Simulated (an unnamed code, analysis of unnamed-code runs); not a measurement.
# A hop of Cs in Cs2HgF4 (I4/mmm), charge 0, part 3 of 4

How high is the barrier when Cs changes place in Cs2HgF4 (I4/mmm)? The case: V_Cs hop (4.1 Å), charge 0, in a cell of 28 host atoms with 1 Cs taken out.

unnamed code; plane-wave PAW DFT, PBEsol; nudged elastic band between two relaxed defect structures.

So far: The starting structure; Relaxation of the start point, charge 0; Relaxation of the end point, charge 0.

### 4. Nudged elastic band, charge 0

7 movable images are laid between the ends on a pair-potential path, which keeps atoms from colliding in the first guess. Each image feels the true force across the path and a spring force along it. The highest image is set to climb to the top of the path.

This step: plane-wave PAW DFT, PBEsol; nudged elastic band between two relaxed defect structures.

Contents of q0_M1.neb/input.yaml:

```yaml
crystal:
  lattice:
    - [0.0, -9.3073282, 0.0]
    - [9.3073282, 0.0, 0.0]
    - [-2.32683205, 2.32683205, 7.13660657]
  atoms:
    - { symbol: Cs, position: [0.17667219, 0.17620825, 0.7154044] }
    - { symbol: Cs, position: [0.32539443, 0.32478205, 0.28433754] }
    - { symbol: Hg, position: [-0.00201015, -0.00257556, -0.00064489] }
    - { symbol: F, position: [0.06737651, 0.06698107, 0.30143568] }
    - { symbol: F, position: [0.40614295, 0.40598497, 0.6888372] }
    - { symbol: F, position: [0.00646761, 0.25346133, 0.01394742] }
    - { symbol: F, position: [0.25400892, 0.00582071, 0.01406364] }
    - { symbol: Cs, position: [0.17275921, 0.68596908, 0.71522219] }
    - { symbol: Cs, position: [0.32865028, 0.81725948, 0.29167018] }
    - { symbol: Hg, position: [-0.00269366, 0.50043283, -0.00423431] }
    - { symbol: F, position: [0.06726676, 0.58113967, 0.30066198] }
    - { symbol: F, position: [0.40585843, 0.94033014, 0.69590449] }
    - { symbol: F, position: [0.0202927, 0.75133074, 0.00980575] }
    - { symbol: F, position: [0.24999577, 0.49867247, 0.00337215] }
    - { symbol: Cs, position: [0.68639099, 0.1721411, 0.71520684] }
    - { symbol: Cs, position: [0.81763899, 0.32766229, 0.29162782] }
    - { symbol: Hg, position: [0.50087381, -0.00330009, -0.00438273] }
    - { symbol: F, position: [0.58165354, 0.06695637, 0.30079097] }
    - { symbol: F, position: [0.94052947, 0.40566042, 0.69619627] }
    - { symbol: F, position: [0.49899214, 0.24942202, 0.00323967] }
    - { symbol: F, position: [0.75177334, 0.01960665, 0.00971904] }
    - { symbol: Cs, position: [0.81290591, 0.81244845, 0.26521825] }
    - { symbol: Hg, position: [0.49738283, 0.49676023, -0.01892198] }
    - { symbol: F, position: [0.57675516, 0.57593906, 0.27462764] }
    - { symbol: F, position: [0.94160364, 0.94114599, 0.69988371] }
    - { symbol: F, position: [0.48150762, 0.75001036, -0.00409919] }
    - { symbol: F, position: [0.75060324, 0.48078448, -0.00418287] }
basis:
  ecutwfc: 420
  xc_grid: 2
hamiltonian:
  xc: pbesol
kpoints:
  mp_grid: { grid: [1, 1, 1], shift: [0.25, 0.25, 0.25] }
magnetization:
  spin_polarized: true
  initial_magnetization: 1
  spin_locking: { lock_magnetization: hard }
scf:
  occupations: { method: fixed }
  max_iter: 100
output:
  forces: true
neb:
  images: 7
  f_tol: 0.05
  climbing: true
  initial_path: idpp
  max_iterations: 45
  order_check: false
  final_atoms:
    - { symbol: Cs, position: [0.17709326, 0.17649076, 0.72320388] }
    - { symbol: Cs, position: [0.32338661, 0.3229348, 0.29092646] }
    - { symbol: Hg, position: [0.00279758, 0.00234303, 0.02499259] }
    - { symbol: F, position: [0.09407584, 0.0937476, 0.31654492] }
[... 5 atom lines left out ...]
    - { symbol: Hg, position: [-0.00111651, 0.50246821, 0.01064162] }
[... 2 atom lines left out ...]
    - { symbol: F, position: [0.01909934, 0.74952597, 0.01201287] }
[... 3 atom lines left out ...]
    - { symbol: Hg, position: [0.50293344, -0.0015913, 0.0106553] }
    - { symbol: F, position: [0.55847101, 0.09276079, 0.31032364] }
[... 2 atom lines left out ...]
    - { symbol: F, position: [0.74995754, 0.01858746, 0.01189413] }
    - { symbol: Cs, position: [0.68696904, 0.68646844, -0.25941764] }
    - { symbol: Hg, position: [0.50206496, 0.50159591, 0.00691762] }
    - { symbol: F, position: [0.55880641, 0.55839827, 0.30712874] }
[... 1 atom line left out ...]
    - { symbol: F, position: [0.47938375, 0.74707005, -0.00475384] }
    - { symbol: F, position: [0.74757739, 0.47893942, -0.00460639] }
```

Command:

```console
$ dft run input.yaml --threads 4 --pin off --max-ram 7536MiB --backend cpu --events-out ev --progress --plain --runs-dir out
```

Numbers of over 12 decimals in the logs are rounded to 6 here.

The log of the run:

```text
[...]
Warning: neb: disabling space-group detection — the band's intermediate images generally break the endpoint symmetry, so the full k-mesh is solved, and no spatial operation symmetrises the density, except that a semilocal band can use its path's symmetry [...]
[...]
parallel-image band execution: 2 concurrent image workers
NEB image 0
Crystal: 27 atoms, lattice volume = 618.218 Å³
Basis set: ecut = 420 eV, 12065 PW (Γ), exchange–correlation on 128×128×108 points (8 copies of the dense FFT grid, shifted against one another)
Bands: 155, of which v1, the nominal top of the filled ones, is band 128 counted from 1 (127 counted from 0)
Symmetry: 1 space group operations
k-points: 1
[...]
Starting moments: Σ|m| = 1 μB on 27 of 27 sites
[...]
SCF iter   1: F=—  HF=-106636.110205 eV  |F-HF|=—  |Δ(HF+E_count)|=         —  Δρ=9.23e-2 (↑8.88e-2 ↓9.23e-2)  dr2=1.78e2  dr2_m=1.53e-1  M=1.000 μB ∫|m|=1.057 μB  β_m=0.30  ethr=3.10e-3  ⟨swp⟩=4.0  Hψ=1010  notcnv=0  defer=48
[...]
SCF iter  27: F=-106591.940101 eV  HF=-106591.940101 eV  |F-HF|=2.91e-10  |Δ(HF+E_count)|=  2.18e-10  Δρ=2.02e-7 (↑7.10e-8 ↓2.02e-7)  dr2=4.65e-10  dr2_m=4.67e-11  M=1.000 μB ∫|m|=1.112 μB  ethr=1.21e-12  ⟨swp⟩=1.0  Hψ=582  notcnv=0
SCF 1 converged in 27 iterations: F = -106591.940101 eV  dr2 = 4.65e-10
[...]
NEB image 8
SCF iter   1: F=—  HF=-106636.142139 eV  |F-HF|=—  |Δ(HF+E_count)|=         —  Δρ=9.23e-2 (↑8.88e-2 ↓9.23e-2)  dr2=1.78e2  dr2_m=1.53e-1  M=1.000 μB ∫|m|=1.060 μB  β_m=0.30  ethr=3.10e-3  ⟨swp⟩=4.0  Hψ=1014  notcnv=0  defer=48
[...]
SCF iter  26: F=-106591.940395 eV  HF=-106591.940395 eV  |F-HF|=1.86e-9  |Δ(HF+E_count)|=  5.68e-10  Δρ=4.30e-7 (↑8.02e-8 ↓4.30e-7)  dr2=2.25e-9  dr2_m=2.47e-10  M=1.000 μB ∫|m|=1.112 μB  ethr=9.81e-12  ⟨swp⟩=1.0  Hψ=582  notcnv=0
SCF 2 converged in 26 iterations: F = -106591.940395 eV  dr2 = 2.25e-9
[...]
NEB end point (image 0): max|allowed force component| = 1.872e-2 eV/Å (the criterion of neb.relax_end_points is 1.000e-2)
NEB end point (image 8): max|allowed force component| = 6.601e-3 eV/Å (the criterion of neb.relax_end_points is 1.000e-2)
NEB image 1
[...]
SCF iter   1: F=—  HF=-106635.888202 eV  |F-HF|=—  |Δ(HF+E_count)|=         —  Δρ=9.23e-2 (↑8.87e-2 ↓9.23e-2)  dr2=1.77e2  dr2_m=1.52e-1  M=1.000 μB ∫|m|=1.058 μB  β_m=0.30  ethr=3.10e-3  ⟨swp⟩=4.0  Hψ=1022  notcnv=0  defer=48
[...]
SCF iter  25: F=-106591.790780 eV  HF=-106591.790780 eV  |F-HF|=0.00e0  |Δ(HF+E_count)|=  1.16e-10  Δρ=2.43e-7 (↑1.19e-7 ↓2.43e-7)  dr2=8.31e-10  dr2_m=7.63e-11  M=1.000 μB ∫|m|=1.115 μB  ethr=5.50e-12  ⟨swp⟩=1.0  Hψ=582  notcnv=0
SCF 3 converged in 25 iterations: F = -106591.790780 eV  dr2 = 8.31e-10
NEB image 2
[...]
SCF iter   1: F=—  HF=-106635.581918 eV  |F-HF|=—  |Δ(HF+E_count)|=         —  Δρ=9.23e-2 (↑8.86e-2 ↓9.23e-2)  dr2=1.77e2  dr2_m=1.58e-1  M=1.000 μB ∫|m|=1.059 μB  β_m=0.30  ethr=3.10e-3  ⟨swp⟩=4.0  Hψ=1022  notcnv=0  defer=48
[...]
SCF iter  23: F=-106591.434631 eV  HF=-106591.434631 eV  |F-HF|=4.09e-9  |Δ(HF+E_count)|=   9.58e-9  Δρ=4.47e-7 (↑3.10e-7 ↓4.47e-7)  dr2=5.55e-9  dr2_m=1.31e-10  M=1.000 μB ∫|m|=1.117 μB  ethr=3.92e-11  ⟨swp⟩=2.0  Hψ=759  notcnv=0
SCF 4 converged in 23 iterations: F = -106591.434631 eV  dr2 = 5.55e-9
NEB image 3
[...]
SCF iter   1: F=—  HF=-106635.227199 eV  |F-HF|=—  |Δ(HF+E_count)|=         —  Δρ=9.24e-2 (↑8.85e-2 ↓9.24e-2)  dr2=1.78e2  dr2_m=1.72e-1  M=1.000 μB ∫|m|=1.059 μB  β_m=0.30  ethr=3.10e-3  ⟨swp⟩=4.0  Hψ=1020  notcnv=0  defer=48
[...]
SCF iter  23: F=-106591.038168 eV  HF=-106591.038168 eV  |F-HF|=8.88e-10  |Δ(HF+E_count)|=   4.13e-9  Δρ=3.69e-7 (↑3.69e-7 ↓3.63e-7)  dr2=3.59e-9  dr2_m=3.56e-11  M=1.000 μB ∫|m|=1.119 μB  ethr=3.81e-12  ⟨swp⟩=1.0  Hψ=702  notcnv=0
SCF 5 converged in 23 iterations: F = -106591.038168 eV  dr2 = 3.59e-9
NEB image 4
[...]
SCF iter   1: F=—  HF=-106635.058543 eV  |F-HF|=—  |Δ(HF+E_count)|=         —  Δρ=9.24e-2 (↑8.85e-2 ↓9.24e-2)  dr2=1.78e2  dr2_m=1.86e-1  M=1.000 μB ∫|m|=1.059 μB  β_m=0.30  ethr=3.10e-3  ⟨swp⟩=4.0  Hψ=1018  notcnv=0  defer=48
[...]
SCF iter  25: F=-106590.864703 eV  HF=-106590.864703 eV  |F-HF|=1.70e-9  |Δ(HF+E_count)|=  7.28e-11  Δρ=4.27e-7 (↑5.87e-8 ↓4.27e-7)  dr2=2.00e-9  dr2_m=2.36e-10  M=1.000 μB ∫|m|=1.119 μB  ethr=1.66e-12  ⟨swp⟩=1.0  Hψ=582  notcnv=0
SCF 6 converged in 25 iterations: F = -106590.864703 eV  dr2 = 2.00e-9
NEB image 5
SCF iter   1: F=—  HF=-106635.182026 eV  |F-HF|=—  |Δ(HF+E_count)|=         —  Δρ=9.23e-2 (↑8.85e-2 ↓9.23e-2)  dr2=1.77e2  dr2_m=1.60e-1  M=1.000 μB ∫|m|=1.059 μB  β_m=0.30  ethr=3.10e-3  ⟨swp⟩=4.0  Hψ=1018  notcnv=0  defer=48
[...]
SCF iter  25: F=-106591.044354 eV  HF=-106591.044354 eV  |F-HF|=5.53e-10  |Δ(HF+E_count)|=  1.46e-10  Δρ=2.81e-7 (↑1.04e-7 ↓2.81e-7)  dr2=1.13e-9  dr2_m=1.03e-10  M=1.000 μB ∫|m|=1.118 μB  ethr=2.36e-12  ⟨swp⟩=1.0  Hψ=582  notcnv=0
SCF 7 converged in 25 iterations: F = -106591.044354 eV  dr2 = 1.13e-9
NEB image 6
SCF iter   1: F=—  HF=-106635.491526 eV  |F-HF|=—  |Δ(HF+E_count)|=         —  Δρ=9.21e-2 (↑8.86e-2 ↓9.21e-2)  dr2=1.76e2  dr2_m=1.07e-1  M=1.000 μB ∫|m|=1.059 μB  β_m=0.30  ethr=3.10e-3  ⟨swp⟩=4.0  Hψ=1019  notcnv=0  defer=48
[...]
SCF iter  24: F=-106591.444756 eV  HF=-106591.444756 eV  |F-HF|=3.64e-10  |Δ(HF+E_count)|=   3.62e-9  Δρ=4.42e-7 (↑2.26e-7 ↓4.42e-7)  dr2=2.77e-9  dr2_m=1.53e-10  M=1.000 μB ∫|m|=1.117 μB  ethr=9.03e-12  ⟨swp⟩=1.0  Hψ=582  notcnv=0
SCF 8 converged in 24 iterations: F = -106591.444756 eV  dr2 = 2.77e-9
NEB image 7
[...]
SCF iter   1: F=—  HF=-106635.816416 eV  |F-HF|=—  |Δ(HF+E_count)|=         —  Δρ=9.21e-2 (↑8.87e-2 ↓9.21e-2)  dr2=1.76e2  dr2_m=1.36e-1  M=1.000 μB ∫|m|=1.058 μB  β_m=0.30  ethr=3.10e-3  ⟨swp⟩=4.0  Hψ=1022  notcnv=0  defer=48
[...]
SCF iter  23: F=-106591.794767 eV  HF=-106591.794767 eV  |F-HF|=3.17e-9  |Δ(HF+E_count)|=   1.72e-9  Δρ=4.67e-7 (↑4.47e-7 ↓4.67e-7)  dr2=5.92e-9  dr2_m=2.13e-10  M=1.000 μB ∫|m|=1.115 μB  ethr=2.77e-11  ⟨swp⟩=2.0  Hψ=642  notcnv=0
SCF 9 converged in 23 iterations: F = -106591.794767 eV  dr2 = 5.92e-9
NEB iter   1: max|band force component| = 1.228e0 eV/Å  barrier→ = 1.0754 eV  barrier← = 1.0757 eV  Δτ_max = 0.1985 Å  (221 SCF iters)
[...]
NEB iter   8: max|band force component| = 5.950e-2 eV/Å  barrier→ = 0.8552 eV  barrier← = 0.8555 eV  CI = image 4  Δτ_max = 0.0628 Å  (112 SCF iters)
NEB iter   9: max|band force component| = 5.682e-2 eV/Å  barrier→ = 0.8534 eV  barrier← = 0.8537 eV  CI = image 4  Δτ_max = 0.0481 Å  (121 SCF iters)
NEB iter  10: max|band force component| = 4.217e-2 eV/Å  barrier→ = 0.8525 eV  barrier← = 0.8528 eV  CI = image 4  Δτ_max = 0.0204 Å  (117 SCF iters)
[...]
NEB image 4
[...]
SCF iter  15: F=-106591.088048 eV  HF=-106591.088048 eV  |F-HF|=1.43e-9  |Δ(HF+E_count)|=   1.96e-9  Δρ=4.46e-7 (↑9.34e-8 ↓4.46e-7)  dr2=2.26e-9  dr2_m=2.42e-10  M=1.000 μB ∫|m|=1.113 μB  ethr=3.95e-12  ⟨swp⟩=1.0  Hψ=582  notcnv=0
SCF 61 converged in 15 iterations: F = -106591.088048 eV  dr2 = 2.26e-9
NEB image 1
[...]
NEB image 2
[...]
NEB image 3
[...]
NEB image 5
[...]
NEB image 6
[...]
NEB image 7
[...]
NEB image 4
[...]
NEB iter  11: max|band force component| = 4.736e-2 eV/Å  barrier→ = 0.8521 eV  barrier← = 0.8523 eV  CI = image 4  Δτ_max = 0.0000 Å  (15 SCF iters)
[...]
NEB image 0, for a test of the images' electronic states
[...]
SCF iter  23: F=-106591.940101 eV  HF=-106591.940101 eV  |F-HF|=1.76e-9  |Δ(HF+E_count)|=  2.91e-10  Δρ=4.17e-7 (↑7.41e-8 ↓4.17e-7)  dr2=1.96e-9  dr2_m=2.30e-10  M=1.000 μB ∫|m|=1.112 μB  ethr=2.15e-12  ⟨swp⟩=1.0  Hψ=582  notcnv=0
SCF 62 converged in 23 iterations: F = -106591.940101 eV  dr2 = 1.96e-9
NEB image 4, for a test of the images' electronic states
[...]
SCF iter  19: F=-106591.088048 eV  HF=-106591.088048 eV  |F-HF|=1.75e-10  |Δ(HF+E_count)|=   8.35e-9  Δρ=3.38e-7 (↑2.34e-7 ↓3.38e-7)  dr2=2.09e-9  dr2_m=5.34e-11  M=1.000 μB ∫|m|=1.113 μB  ethr=6.60e-12  ⟨swp⟩=1.0  Hψ=773  notcnv=0
SCF 63 converged in 19 iterations: F = -106591.088048 eV  dr2 = 2.09e-9
NEB image 4, for a test of the images' electronic states
[...]
SCF iter  21: F=-106591.088048 eV  HF=-106591.088048 eV  |F-HF|=8.00e-10  |Δ(HF+E_count)|=  2.33e-10  Δρ=2.93e-7 (↑4.28e-8 ↓2.93e-7)  dr2=9.29e-10  dr2_m=1.12e-10  M=1.000 μB ∫|m|=1.113 μB  ethr=1.49e-12  ⟨swp⟩=1.0  Hψ=582  notcnv=0
SCF 64 converged in 21 iterations: F = -106591.088048 eV  dr2 = 9.29e-10
NEB image 8, for a test of the images' electronic states
[...]
SCF iter  25: F=-106591.940395 eV  HF=-106591.940395 eV  |F-HF|=1.96e-9  |Δ(HF+E_count)|=  2.91e-11  Δρ=4.36e-7 (↑9.23e-8 ↓4.36e-7)  dr2=2.17e-9  dr2_m=2.73e-10  M=1.000 μB ∫|m|=1.112 μB  ethr=4.07e-12  ⟨swp⟩=1.0  Hψ=582  notcnv=0
SCF 65 converged in 25 iterations: F = -106591.940395 eV  dr2 = 2.17e-9
electronic states of the nudged elastic band's images, tested at iteration 11, where its forces meet neb.f_tol (images are counted from 0 at the initial end point): SCFs from a neighbouring image's density for 0, 4, 8. [...]
SCF converged after 15 iterations
Stability checked in part: among states of this total moment the steps that led to this state did not find it unstable. No probe was made; neither looks for a lower state of another moment (fixed_total_moment; see scf.lower_state_search)
Magnetization: 1.0000 μB (128.0000 up, 127.0000 down)
Absolute magnetization: 1.1117 μB (∫|ρ↑−ρ↓|, with the PAW one-centre terms)
[...]
Per-site moments (μB) at R_I (Å): [(0.0018139, 1.169290), (0.00178938, 1.169463), (0.089190, 0.862291), [... 24 left out ...]
Free energy (F): -106591.088048 eV
[...]
Internal energy: -106591.088048 eV  (E = F + TS)
E sigma→0 (E₀):  -106591.088048 eV
Fermi energy:    3.562078 (↑ 3.494108, ↓ 3.562078) eV
[...]
--- Forces (eV/Å), atoms counted from 1 ---
  atom   1  Cs     0.00217532    -0.00150497     0.00385174
  atom   2  Cs     0.00178891     0.00477126    -0.00426431
  atom   3  Hg     0.00231034    -0.00312138     0.00724672
  [... 6 atoms left out ...]
  atom  10  Hg    -0.00139612    -0.01069007     0.00218053
  [... 2 atoms left out ...]
  atom  13  F     -0.00194305     0.00175765    -0.00009903
  [... 3 atoms left out ...]
  atom  17  Hg    -0.00390388    -0.00570281    -0.00249148
  [... 3 atoms left out ...]
  atom  21  F     -0.00195904     0.00276524    -0.00055855
  atom  22  Cs     0.01011100     0.00639585     0.00030386
  atom  23  Hg    -0.00145074     0.00685191    -0.00704421
  atom  24  F      0.00243908    -0.00242413     0.00027282
  [... 1 atom left out ...]
  atom  26  F     -0.00130847    -0.00356623     0.00117334
  atom  27  F     -0.00350082    -0.00187443    -0.00095018
  max |Σ_I F_I| component: 2.42e-5 eV/Å
--- Band table (eV) ---
[...]
this run last wrote the band of iteration 11 to <dir>; this run last wrote the band within `neb.f_tol` of iteration 10 to <dir>
--- NEB band (9 images, 11 band iterations, 1130 SCF iterations, 88 more in tests of the images' electronic states and relaxations of end points) ---
  forward barrier  = 0.852052 eV
  backward barrier = 0.852347 eV
  climbing image's point = of an order that was not read
  energies are F+E_penalty+E_count in eV, relative to image 0
  image     s (Å)  Δ vs image 0  max|band force component| (eV/Å)     M (μB)  M_abs (μB)
      0    0.0000      0.000000                                 —    +1.0000      1.1109
      1    0.5660      0.083526                          3.243e-2    +1.0000      1.1118
      2    1.1318      0.345954                          3.480e-2    +1.0000      1.1121
      3    1.6975      0.685087                          4.515e-2    +1.0000      1.1119
  *   4    2.2647      0.852052                          1.069e-2    +1.0000      1.1117
      5    2.8259      0.688214                          4.736e-2    +1.0000      1.1119
      6    3.3852      0.352968                          4.148e-2    +1.0000      1.1123
      7    3.9445      0.089055                          3.033e-2    +1.0000      1.1119
      8    4.5040     -0.000294                                 —    +1.0000      1.1112
  climbing-image geometry (image 4):
  cell:  # Å, volume = 618.2182 Å³
    - [0.0, -9.3073282, 0.0]
    - [9.3073282, 0.0, 0.0]
    - [-2.32683205, 2.32683205, 7.13660657]
  atoms:
    - { symbol: Cs, position: [0.174330, 0.173855, 0.714696] }
    - { symbol: Cs, position: [0.325738, 0.324938, 0.291677] }
    - { symbol: Hg, position: [0.008940, 0.008474, 0.027108] }
    - { symbol: F, position: [0.094630, 0.094174, 0.319083] }
    - { symbol: F, position: [0.405387, 0.404761, 0.687354] }
    - { symbol: F, position: [0.011555, 0.248884, 0.001288] }
    - { symbol: F, position: [0.249293, 0.011073, 0.001208] }
    - { symbol: Cs, position: [0.154203, 0.688078, 0.703825] }
    - { symbol: Cs, position: [0.345879, 0.811160, 0.302253] }
    - { symbol: Hg, position: [0.003564, 0.495801, 0.003007] }
    - { symbol: F, position: [0.072381, 0.561257, 0.301479] }
    - { symbol: F, position: [0.427715, 0.937972, 0.704716] }
    - { symbol: F, position: [0.051448, 0.754487, 0.030963] }
    - { symbol: F, position: [0.250504, 0.488092, 0.005303] }
    - { symbol: Cs, position: [0.688590, 0.153744, 0.704149] }
    - { symbol: Cs, position: [0.811449, 0.345188, 0.302001] }
    - { symbol: Hg, position: [0.496222, 0.003288, 0.003231] }
    - { symbol: F, position: [0.561799, 0.071767, 0.301751] }
    - { symbol: F, position: [0.938465, 0.427373, 0.704560] }
    - { symbol: F, position: [0.488612, 0.250177, 0.005395] }
    - { symbol: F, position: [0.754924, 0.050746, 0.031023] }
    - { symbol: Cs, position: [0.750069, 0.749262, 0.002976] }
    - { symbol: Hg, position: [0.490917, 0.490550, -0.020887] }
    - { symbol: F, position: [0.576961, 0.576562, 0.271107] }
    - { symbol: F, position: [0.923285, 0.922716, 0.734829] }
    - { symbol: F, position: [0.448548, 0.744783, -0.024979] }
    - { symbol: F, position: [0.745126, 0.448153, -0.024861] }
```

Run time: 9.3 min. Hardware: 4 threads of Intel Xeon Platinum 8488C (Sapphire Rapids), shared host; peak memory 2.7 GiB.

In the SCF lines HF is the Harris–Foulkes energy and dr2 the Hartree energy of the density residual, in eV; the loop may stop once dr2 is under the threshold and the program's other checks hold. Hψ counts applications of the Hamiltonian.

Images along the path:

| image | path (Å) | energy (eV) | Cs22: x, y, z (Å) |
| --- | --- | --- | --- |
| 0 | 0.000 | 0.0000 | 6.945, -6.949, 1.893 |
| 1 | 0.566 | 0.0835 | 6.912, -6.921, 1.560 |
| 2 | 1.132 | 0.3460 | 6.911, -6.916, 1.085 |
| 3 | 1.698 | 0.6851 | 6.937, -6.936, 0.564 |
| 4 | 2.265 | 0.8521 | 6.967, -6.974, 0.021 |
| 5 | 2.826 | 0.6882 | 7.003, -7.003, -0.516 |
| 6 | 3.385 | 0.3530 | 7.026, -7.027, -1.031 |
| 7 | 3.945 | 0.0891 | 7.024, -7.024, -1.502 |
| 8 | 4.504 | -0.0003 | 6.993, -6.997, -1.851 |

Read from the output:

```
free energy                           : -106591.0880 eV
total moment                          : 1 μB
integral of the absolute spin density : 1.112 μB
spin contamination                    : 8.52e-4
barrier forward                       : 0.8521 eV
barrier backward                      : 0.8523 eV
end less start                        : -2.94e-4 eV
hop length                            : 3.745 Å
```

Track of the atom that was set to move:

| image | x (Å) | y (Å) | z (Å) | nearest neighbour | distance (Å) |
| --- | --- | --- | --- | --- | --- |
| 0 | 6.945 | -6.949 | 1.893 | F | 3.113 |
| 1 | 6.912 | -6.921 | 1.56 | F | 2.981 |
| 2 | 6.911 | -6.916 | 1.085 | F | 2.861 |
| 3 | 6.937 | -6.936 | 0.564 | F | 2.776 |
| 4 | 6.967 | -6.974 | 0.021 | F | 2.745 |
| 5 | 7.003 | -7.003 | -0.516 | F | 2.774 |
| 6 | 7.026 | -7.027 | -1.031 | F | 2.857 |
| 7 | 7.024 | -7.024 | -1.502 | F | 2.975 |
| 8 | 6.993 | -6.997 | -1.851 | F | 3.104 |

The band met its tolerance of 0.05 eV/Å after 11 iterations, with image 4 on top (the start counts as 0). Cs22, which moves farthest between the ends, has 9 F at 3.11 to 3.24 Å nearest at the start and 4 F at 2.75 Å at the top.

[end of part 3 of 4]

[Logs are printed without paths, hosts, clocks, repeated set-up lines and the standing remarks that a program may print on its own settings, such as how far it seeks lower states.]

[Hosts, paths, dates, database ids (printed as entryN), source tags and the programs' standing remarks are cut or masked in the printed files.]
